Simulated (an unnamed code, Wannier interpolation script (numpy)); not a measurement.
# Strain and the Hall conductivities of HfPd

How sensitive is the Hall response of HfPd to the lattice?

Calculated with the unnamed code; PBE, plane waves, spinors with spin–orbit coupling; Wannier interpolation.

### 1. The structure

It takes space group Pm-3m (No. 221, cubic). The conventional cell has a = 3.306 Å, b = 3.306 Å, c = 3.306 Å, α = 90.00°, β = 90.00°, γ = 90.00°. Nearest to Hf lie 8 Pd at 2.86 Å. Pd has 8 Hf at 2.86 Å nearest. Farther neighbours are not listed.

The cell is taken from the Materials Project. The cell comes from a database of computed structures and need not be a phase that has been made.

### 2. Self-consistent run, the unnamed code

A spin Hall current needs spin–orbit coupling here, so the states are spinors from the start. The run fixes the density and the energy scale for the windows of the Wannier step. A path through the zone is solved too, as a test for the model.

Input file input.yaml:

```yaml
crystal:
  lattice:
    - [3.30558441, 0.0, 0.0]
    - [0.0, 3.30558441, 0.0]
    - [0.0, 0.0, 3.30558441]
  atoms:
    - { symbol: Hf, position: [0.0, 0.0, 0.0] }
    - { symbol: Pd, position: [0.5, 0.5, 0.5] }
kpoints:
  mp_grid: { grid: [6, 6, 6] }
  band_path:
    path:
      - [0.0, 0.0, 0.0]
      - [0.0, 0.5, 0.0]
      - [0.5, 0.5, 0.0]
      - [0.0, 0.0, 0.0]
      - [0.5, 0.5, 0.5]
      - [0.0, 0.5, 0.0]
    npoints: 15
scf:
  occupations: { method: fermi_dirac, width: 0.05 }
  n_extra_bands: 24
  max_iter: 120
hamiltonian:
  xc: pbe
magnetization:
  noncollinear: true
  spin_orbit: true
output:
  write_bands: true
  eigenvalues: true
checkpoint:
  write: ck
```

Run with:

```console
> dft run input.yaml --threads 4 --pin off --max-ram 9216MiB --backend cpu --events-out ev --progress --plain --runs-dir out
```

Numbers of over 12 decimals in the logs are rounded to 6 here.

What it wrote:

```text
scf.n_extra_bands = 24 over 44 filled bands (N_el = 44.0): the run solves 68 bands
Engine: dft, x86_64-unknown-linux-gnu
Pseudopotentials: kind: paw_fr
Pseudopotential: Hf, paw_fr, valence charge 26, recommended cutoff 420 eV (normal), Hf.paw#standard-fr
Pseudopotential: Pd, paw_fr, valence charge 18, recommended cutoff 420 eV (normal), Pd.paw#standard-fr
Functional definition: PBE
[...]
k-point 0: bands = [... 40 lower, 18.0219, 18.0219, 21.9001, 21.9001, 21.9001, 21.9001, 25.5112, 25.5112, ... 20 higher]
  k-point 1: bands = [... 40 lower, 18.0354, 18.0354, 21.5301, 21.5301, 21.9604, 21.9604, 24.0624, 24.0624, ... 20 higher]
  k-point 2: bands = [... 40 lower, 18.1544, 18.1544, 20.7062, 20.7062, 21.2102, 21.2102, 22.6237, 22.6237, ... 20 higher]
  k-point 19: bands = [... 40 lower, 18.9551, 18.9551, 19.0208, 19.0208, 19.0208, 19.0208, 25.9812, 25.9812, ... 20 higher]
[key lines of the parts left out:]
SCF converged after 10 iterations
Magnetization: |M| = 0.0000 μB,  M = (+0.0000, +0.0000, +0.0000) μB
Free energy (F): -22716.075799 eV
Fermi energy:    21.162381 eV
```

Wall time 12 s (4 threads of Intel Xeon Platinum 8375C at 2.90GHz (Ice Lake), shared host); peak memory 0.63 GiB; 38 s of CPU time.

This step gave:

- Fermi energy: 21.16 eV

The run, held to time reversal, converged; its Fermi energy lies at 21.16 eV on this program's zero.

### 3. Wannier functions

Hall sums need up to millions of k-points, far too many to solve directly. Wannier functions carry the Hamiltonian from a coarse mesh to any point. States in the frozen window are kept exactly on the mesh, and the wide outer window gives the s and p orbitals states to project on.

Trial orbitals: Hf 6s, Hf 6p, Hf 5d, Pd 5s, Pd 5p and Pd 4d (36 spinor functions). The windows are counted from the Fermi energy of the run before: outer to 36.1 eV above it, frozen to 3.0 eV.

input.yaml, the sections that differ from step 2:

```yaml
kpoints:
  mp_grid: { grid: [6, 6, 6] }
checkpoint:
  read: ck
output:
  wannier:
    kmesh: [4, 4, 4]
    projections:
      - { species: Hf, l: s, shell: 6 }
      - { species: Hf, l: p, shell: 6 }
      - { species: Hf, l: d, shell: 5 }
      - { species: Pd, l: s, shell: 5 }
      - { species: Pd, l: p, shell: 5 }
      - { species: Pd, l: d, shell: 4 }
    seedname: w
    disentanglement: { window: [12.97, 57.3], frozen_window: [12.97, 24.16] }
# crystal, scf, hamiltonian, magnetization: as in step 2
```

What it wrote:

```text
Hf: the file doesn't list 6p, so it is added from the neutral free atom; the dataset's partial waves leave at most 7.4e-4 of an orbital's norm unspanned inside its sphere
Pd: the file doesn't list 5s, so it is added from the neutral free atom; the dataset's partial waves leave at most 7.1e-5 of an orbital's norm unspanned inside its sphere
[...]
k-point 0: bands = [... 40 lower, 18.0219, 18.0219, 21.9001, 21.9001, 21.9001, 21.9001, 25.5112, 25.5112, ... 20 higher]
  k-point 1: bands = [... 40 lower, 18.0355, 18.0355, 21.5301, 21.5301, 21.9604, 21.9604, 24.0624, 24.0624, ... 20 higher]
  k-point 2: bands = [... 40 lower, 18.1544, 18.1544, 20.7062, 20.7062, 21.2103, 21.2103, 22.6236, 22.6236, ... 20 higher]
  k-point 19: bands = [... 40 lower, 18.9551, 18.9551, 19.0208, 19.0208, 19.0208, 19.0208, 25.9812, 25.9812, ... 20 higher]
[key lines of the parts left out:]
SCF converged after 2 iterations
Magnetization: |M| = 0.0000 μB,  M = (+0.0000, +0.0000, +0.0000) μB
Free energy (F): -22716.075799 eV
Fermi energy:    21.162393 eV
```

Elapsed: 15 s, on 4 threads; peak memory 0.83 GiB; 45 s of CPU time.

The run warns that some states missed the solver's threshold; the test on the path below shows whether that reached the model.

The run wrote the overlaps, projections and energies for the next step.

### 4. Berry-phase sums

The spin Berry curvature peaks sharply where spin–orbit coupling splits states near the Fermi energy, so the sum is repeated on finer meshes, and a temperature smooths the occupation step.

A script picks the subspace from the projections, lowers the spread by a short descent, and takes spin and orbital operators from the orthonormalised projections. Pairs of states closer than 0.02 eV are damped in the spin and orbital sums (the key broadening serves the optics alone). Meshes are rounded to multiples of the Wannier mesh, and the results are averaged over the point group, which imposes its zeros and equalities. The tops of the windows are set anew from the energies on the Wannier mesh. 

Input file berry.in:

```
seed = w
model = projections
fermi_energy = 21.16238
temperature = 300
threads = 4
electrons = 14
meshes = 24 24 24  52 52 52  76 76 76
reduce_mesh = true
outer_window = 12.97 55.74
frozen_window = 12.97 24.16
subspace_iterations = 15
spread_steps = 150
start = atomic
broadening = 0.05
bands_file = bands.tsv
path = 0 0 0  0 0.5 0  0.5 0.5 0  0 0 0  0.5 0.5 0.5  0 0.5 0
check_window = 1.5
```

Run with:

```console
> python berry.py berry.in
```

What it wrote:

```text
Wannier interpolation of Berry-phase quantities

 bands 102, functions 36, k-points 64 (4 4 4), neighbours 6
 states in the outer window: 60 to 70; frozen: 16 to 22
 subspace: Omega_I = 33.4496 A^2 after 15 iterations; least singular value of the projections 4.17e-02; spread descent 41 steps; share on the trial orbitals 0.9886
 total spread 54.1318 A^2
   n      centre (A)                     spread (A^2)
   1    0.0000    0.0000    0.0000     1.7956
   2    0.0000    0.0000    0.0000     1.7956
   3    0.0000    0.0000    0.0000     2.4353
   4    0.0000    0.0000    0.0000     2.4353
   5    0.0000    0.0000    0.0000     2.4353
   6    0.0000    0.0000    0.0000     2.4353
[...]
sums are averaged over 96 operations of the point group (48 with time reversal)
 Fermi level of the model for 14 electrons at 300 K: 21.1826 eV (+20 meV from the typed one)

 bands on the path within 1.5 eV of the Fermi level: miss against the run's own, r.m.s. 29.3 meV, largest 116 meV (776 levels)
 model ready after 14 s

 anomalous Hall conductivity at the Fermi level (S/cm)
   mesh            T = 0: yz          zx          xy    |  T: yz          zx          xy       seconds   points summed
   24   24   24          0.0         0.0         0.0  |         0.0         0.0         0.0      15.4     13824
   52   52   52          0.0         0.0         0.0  |         0.0         0.0         0.0       6.7      5376
   76   76   76          0.0         0.0         0.0  |         0.0         0.0         0.0      15.4     14080
 mesh 24 24 24: spin Hall z:xy x:yz y:zx     347.1     347.1     347.1; orbital    3392.3    3392.3    3392.3; Nernst   0.000   0.000   0.000
 mesh 52 52 52: spin Hall z:xy x:yz y:zx     335.3     335.3     335.3; orbital    3395.3    3395.3    3395.3; Nernst   0.000   0.000   0.000
 mesh 76 76 76: spin Hall z:xy x:yz y:zx     339.7     339.7     339.7; orbital    3385.8    3385.8    3385.8; Nernst   0.000   0.000   0.000
 largest part removed by the averaging on the shifted mesh 24 24 24 (noise of model and mesh): ahc 0, shc 27, ohc 60

 at the Fermi level, T = 300 K: states below 14.001, density of states 1.766 /eV a cell
[...]
plasma energies xx yy zz (eV):    6.134    6.134    6.134
[...]
spin Hall conductivity ((hbar/e) S/cm); rows current, columns field
   x         0.0        0.0        0.0
             0.0        0.0      339.7
             0.0     -339.7        0.0
   y         0.0        0.0     -339.7
             0.0        0.0        0.0
           339.7        0.0        0.0
   z         0.0      339.7        0.0
          -339.7        0.0        0.0
             0.0        0.0        0.0
 orbital (atom-centred) Hall conductivity ((hbar/e) S/cm); rows current, columns field
   x         0.0        0.0        0.0
             0.0        0.0     3385.8
             0.0    -3385.8        0.0
   y         0.0        0.0    -3385.8
             0.0        0.0        0.0
          3385.8        0.0        0.0
   z         0.0     3385.8        0.0
         -3385.8        0.0        0.0
             0.0        0.0        0.0
[...]
done after 52 s
```

Run time: 52 s. Hardware: 4 threads; peak memory 0.35 GiB.

Counting electrons on the dense mesh moves the Fermi energy by +20 meV from the typed one; the mesh and smearing of the self-consistent run and the miss of the model all enter. All sums of the script use the moved value.

The model follows the run's bands within 1.5 eV of the Fermi energy to 29 meV r.m.s. and 116 meV at worst, inside the 50 and 400 meV that were set as limits.

On the meshes from coarse to fine the spin Hall component z:xy at 300 K reads 347, 335 and 340 (hbar/e) S/cm. The last step changes it by about 1 %, so at the Fermi energy the sum has settled for this model.

T = 300 K, mesh [76, 76, 76]. Table of spin Hall conductivity, z:xy = x:yz = y:zx by shift of the Fermi energy, zero at the neutral filling:

shift of the Fermi energy (eV), spin Hall conductivity, z:xy = x:yz = y:zx ((hbar/e) S/cm) and a bar from the least value:
```
    -1.50        990 ##############################
    -1.40        862 ############################
    -1.35        702 #########################
    -1.25        488 ######################
    -1.20        428 #####################
    -1.10        330 ###################
    -1.00        280 ##################
    -0.95        268 ##################
    -0.85        268 ##################
    -0.75        287 ##################
    -0.70        303 ###################
    -0.60        343 ###################
    -0.55        363 ####################
    -0.45        392 ####################
    -0.35        403 ####################
    -0.30        406 ####################
    -0.20        402 ####################
    -0.10        380 ####################
    -0.05        365 ####################
     0.00        340 ###################
     0.05        315 ###################
     0.10        281 ##################
     0.20        208 #################
     0.30        129 ################
     0.35         82 ###############
     0.45        -33 #############
     0.55       -249 #########
     0.60       -369 #######
     0.70       -529 #####
     0.75       -572 ####
     0.85       -596 ####
     0.95       -567 ####
     1.00       -520 #####
     1.10       -420 ######
     1.20       -460 ######
     1.25       -525 #####
     1.35       -630 ###
     1.40       -676 ##
     1.50       -808
```

### 5. The state with spin–orbit coupling, the unnamed code

The cell is changed (axial strain -0.040, counted from the unstrained cell), and the chain is run anew.

The cell differs from the one that the last finished run ended in (a 3.306 → 3.374 Å, b 3.306 → 3.374 Å, c 3.306 → 3.173 Å).

input.yaml, the sections that differ from step 3:

```yaml
crystal:
  lattice:
    - [3.37374796, 0.0, 0.0]
    - [0.0, 3.37374796, 0.0]
    - [0.0, 0.0, 3.17336103]
  atoms:
    - { symbol: Hf, position: [0.0, 0.0, 0.0] }
    - { symbol: Pd, position: [0.5, 0.5, 0.5] }
kpoints:
  mp_grid: { grid: [6, 6, 7] }
  band_path:
    path:
      - [0.0, 0.0, 0.0]
      - [0.0, 0.5, 0.0]
      - [0.5, 0.5, 0.0]
      - [0.0, 0.0, 0.0]
      - [0.0, 0.0, 0.5]
      - [0.0, 0.5, 0.5]
    npoints: 15
output:
  write_bands: true
  eigenvalues: true
checkpoint:
  write: ck
# scf, hamiltonian, magnetization: as in step 3
```

Run with:

```console
> dft run input.yaml --threads 4 --pin off --max-ram 9216MiB --backend cpu --events-out ev --progress --plain --runs-dir out
```

What it wrote:

```text
[...]
Crystal: 2 atoms, lattice volume = 36.120 Å³
Basis set: ecut = 420 eV, 715 PW (Γ)
Bands: 68, of which v1, the nominal top of the filled ones, is band 44 counted from 1 (43 counted from 0)
Symmetry: 16 space group operations + 16 with time reversal
[...]
k-points: 40 of 252
Projection manifold: j_resolved (fully-relativistic pseudo-atomic orbitals)
[...]
k-point 0: bands = [... 40 lower, 18.1071, 18.1071, 21.5943, 21.5943, 22.1307, 22.1307, 25.4339, 25.4339, ... 20 higher]
  k-point 1: bands = [... 40 lower, 18.0463, 18.0463, 21.8131, 21.8131, 21.8556, 21.8556, 24.1547, 24.1547, ... 20 higher]
  k-point 2: bands = [... 40 lower, 18.0225, 18.0225, 21.1681, 21.1681, 21.8818, 21.8818, 22.6612, 22.6612, ... 20 higher]
  k-point 39: bands = [... 40 lower, 18.9765, 18.9765, 18.9939, 18.9939, 19.5080, 19.5080, 26.1739, 26.1739, ... 20 higher]
[key lines of the parts left out:]
SCF converged after 10 iterations
Magnetization: |M| = 0.0000 μB,  M = (+0.0000, +0.0000, +0.0000) μB
Free energy (F): -22716.085805 eV
Fermi energy:    21.104208 eV
```

Elapsed: 11 s, on 4 threads; peak memory 0.66 GiB.

Read from the output:

| Property | Result |
| --- | --- |
| Fermi energy | 21.10 eV |

The run, held to time reversal, converged; its Fermi energy lies at 21.10 eV on this program's zero.

### 6. Overlaps and projections

The Wannier step is made anew for this run.

Trial orbitals: Hf 6s, Hf 6p, Hf 5d, Pd 5s, Pd 5p and Pd 4d (36 spinor functions). The windows are counted from the Fermi energy of the run before: outer to 36.1 eV above it, frozen to 3.0 eV.

input.yaml, the sections that differ from step 5:

```yaml
kpoints:
  mp_grid: { grid: [6, 6, 7] }
checkpoint:
  read: ck
output:
  wannier:
    kmesh: [4, 4, 4]
    projections:
      - { species: Hf, l: s, shell: 6 }
      - { species: Hf, l: p, shell: 6 }
      - { species: Hf, l: d, shell: 5 }
      - { species: Pd, l: s, shell: 5 }
      - { species: Pd, l: p, shell: 5 }
      - { species: Pd, l: d, shell: 4 }
    seedname: w
    disentanglement: { window: [12.97, 57.25], frozen_window: [12.97, 24.1] }
# crystal, scf, hamiltonian, magnetization: as in step 5
```

What it wrote:

```text
[...]
Crystal: 2 atoms, lattice volume = 36.120 Å³
Basis set: ecut = 420 eV, 715 PW (Γ)
Bands: 68, of which v1, the nominal top of the filled ones, is band 44 counted from 1 (43 counted from 0)
Symmetry: 16 space group operations + 16 with time reversal
[...]
k-points: 40 of 252
Projection manifold: j_resolved (fully-relativistic pseudo-atomic orbitals)
[...]
k-point 0: bands = [... 40 lower, 18.1071, 18.1071, 21.5943, 21.5943, 22.1307, 22.1307, 25.4339, 25.4339, ... 20 higher]
  k-point 1: bands = [... 40 lower, 18.0464, 18.0464, 21.8131, 21.8131, 21.8556, 21.8556, 24.1547, 24.1547, ... 20 higher]
  k-point 2: bands = [... 40 lower, 18.0226, 18.0226, 21.1681, 21.1681, 21.8819, 21.8819, 22.6612, 22.6612, ... 20 higher]
  k-point 39: bands = [... 40 lower, 18.9765, 18.9765, 18.9939, 18.9939, 19.5080, 19.5080, 26.1738, 26.1738, ... 20 higher]
[key lines of the parts left out:]
SCF converged after 2 iterations
Magnetization: |M| = 0.0000 μB,  M = (+0.0000, +0.0000, +0.0000) μB
Free energy (F): -22716.085805 eV
Fermi energy:    21.104218 eV
```

Wall time 24 s (4 threads); peak memory 0.85 GiB.

The run warns that some states missed the solver's threshold; the test on the path below shows whether that reached the model.

The run wrote the overlaps, projections and energies for the next step.

### 7. Berry-phase sums

The script again builds its own model from the overlaps and sums it.

Input file berry.in:

```
seed = w
model = projections
fermi_energy = 21.10421
temperature = 300
threads = 4
electrons = 14
meshes = 20 20 20  44 44 44  64 64 64
reduce_mesh = true
outer_window = 12.97 56.45
frozen_window = 12.97 24.10
subspace_iterations = 15
spread_steps = 150
start = atomic
broadening = 0.2
bands_file = bands.tsv
path = 0 0 0  0 0.5 0  0.5 0.5 0  0 0 0  0 0 0.5  0 0.5 0.5
check_window = 1.5
```

Run with:

```console
> python berry.py berry.in
```

What it wrote:

```text
Wannier interpolation of Berry-phase quantities

 bands 102, functions 36, k-points 64 (4 4 4), neighbours 6
 states in the outer window: 62 to 70; frozen: 16 to 22
 subspace: Omega_I = 33.2030 A^2 after 15 iterations; least singular value of the projections 4.13e-02; spread descent 150 steps; share on the trial orbitals 0.9884
 total spread 40.5262 A^2
   n      centre (A)                     spread (A^2)
   1    0.0000    0.9182    0.0000     1.2969
   2    0.0000   -0.9181    0.0000     1.2970
   3    0.0000    0.0001    0.8761     1.4186
   4    0.0000   -0.0001   -0.8760     1.4188
   5    0.9183    0.0000    0.0000     1.2970
   6   -0.9184    0.0001    0.0000     1.2969
[...]
sums are averaged over 32 operations of the point group (16 with time reversal)
 Fermi level of the model for 14 electrons at 300 K: 21.1239 eV (+20 meV from the typed one)

 bands on the path within 1.5 eV of the Fermi level: miss against the run's own, r.m.s. 42.1 meV, largest 275 meV (864 levels)
 model ready after 22 s

 anomalous Hall conductivity at the Fermi level (S/cm)
   mesh            T = 0: yz          zx          xy    |  T: yz          zx          xy       seconds   points summed
   20   20   20          0.0         0.0         0.0  |         0.0         0.0         0.0       7.8      8000
   44   44   44          0.0         0.0         0.0  |         0.0         0.0         0.0       8.9      8064
   64   64   64          0.0         0.0         0.0  |         0.0         0.0         0.0      18.8     25920
 mesh 20 20 20: spin Hall z:xy x:yz y:zx     376.8     280.1     307.1; orbital    3654.3    2758.1    2914.2; Nernst   0.000   0.000   0.000
 mesh 44 44 44: spin Hall z:xy x:yz y:zx     376.9     301.8     330.0; orbital    3672.9    2782.4    2965.0; Nernst   0.000   0.000   0.000
 mesh 64 64 64: spin Hall z:xy x:yz y:zx     384.5     292.0     325.3; orbital    3657.9    2790.9    2978.4; Nernst   0.000   0.000   0.000
 largest part removed by the averaging on the shifted mesh 20 20 20 (noise of model and mesh): ahc 5, shc 9, ohc 22

 at the Fermi level, T = 300 K: states below 14.001, density of states 1.850 /eV a cell
[...]
plasma energies xx yy zz (eV):    6.098    6.098    6.552
[...]
spin Hall conductivity ((hbar/e) S/cm); rows current, columns field
   x         0.0        0.0        0.0
             0.0        0.0      292.0
             0.0     -325.3        0.0
   y         0.0        0.0     -292.0
             0.0        0.0        0.0
           325.3        0.0        0.0
   z         0.0      384.5        0.0
          -384.5        0.0        0.0
             0.0        0.0        0.0
 orbital (atom-centred) Hall conductivity ((hbar/e) S/cm); rows current, columns field
   x         0.0        0.0        0.0
             0.0        0.0     2790.9
             0.0    -2978.4        0.0
   y         0.0        0.0    -2790.9
             0.0        0.0        0.0
          2978.4        0.0        0.0
   z         0.0     3657.9        0.0
         -3657.9        0.0        0.0
             0.0        0.0        0.0
[...]
done after 57 s
```

Wall time 58 s (4 threads); peak memory 0.37 GiB.

The model follows the run's bands within 1.5 eV of the Fermi energy to 42 meV r.m.s. and 275 meV at worst, inside the 50 and 400 meV that were set as limits.

On the meshes from coarse to fine the spin Hall component z:xy at 300 K reads 377, 377 and 384 (hbar/e) S/cm. The last step changes it by about 2 %, so at the Fermi energy the sum has settled for this model.

(Continued in part 2 of 2.)

[Logs and program files are shortened in this print: banners, set-up blocks, solver, clock and traceback lines can be left out without a mark of their own.]

[Logs are printed without paths, hosts, clocks, repeated set-up lines and the standing remarks that a program may print on its own settings, such as how far it seeks lower states.]

[Hosts, paths, dates, database ids (printed as entryN), source tags and the programs' standing remarks are cut or masked in the printed files.]

[Where a cell is said to come from a database of computed structures, the database is the Materials Project.]

[Lattice constants of own cells that a recipe calls measured were typed without a cited source.]
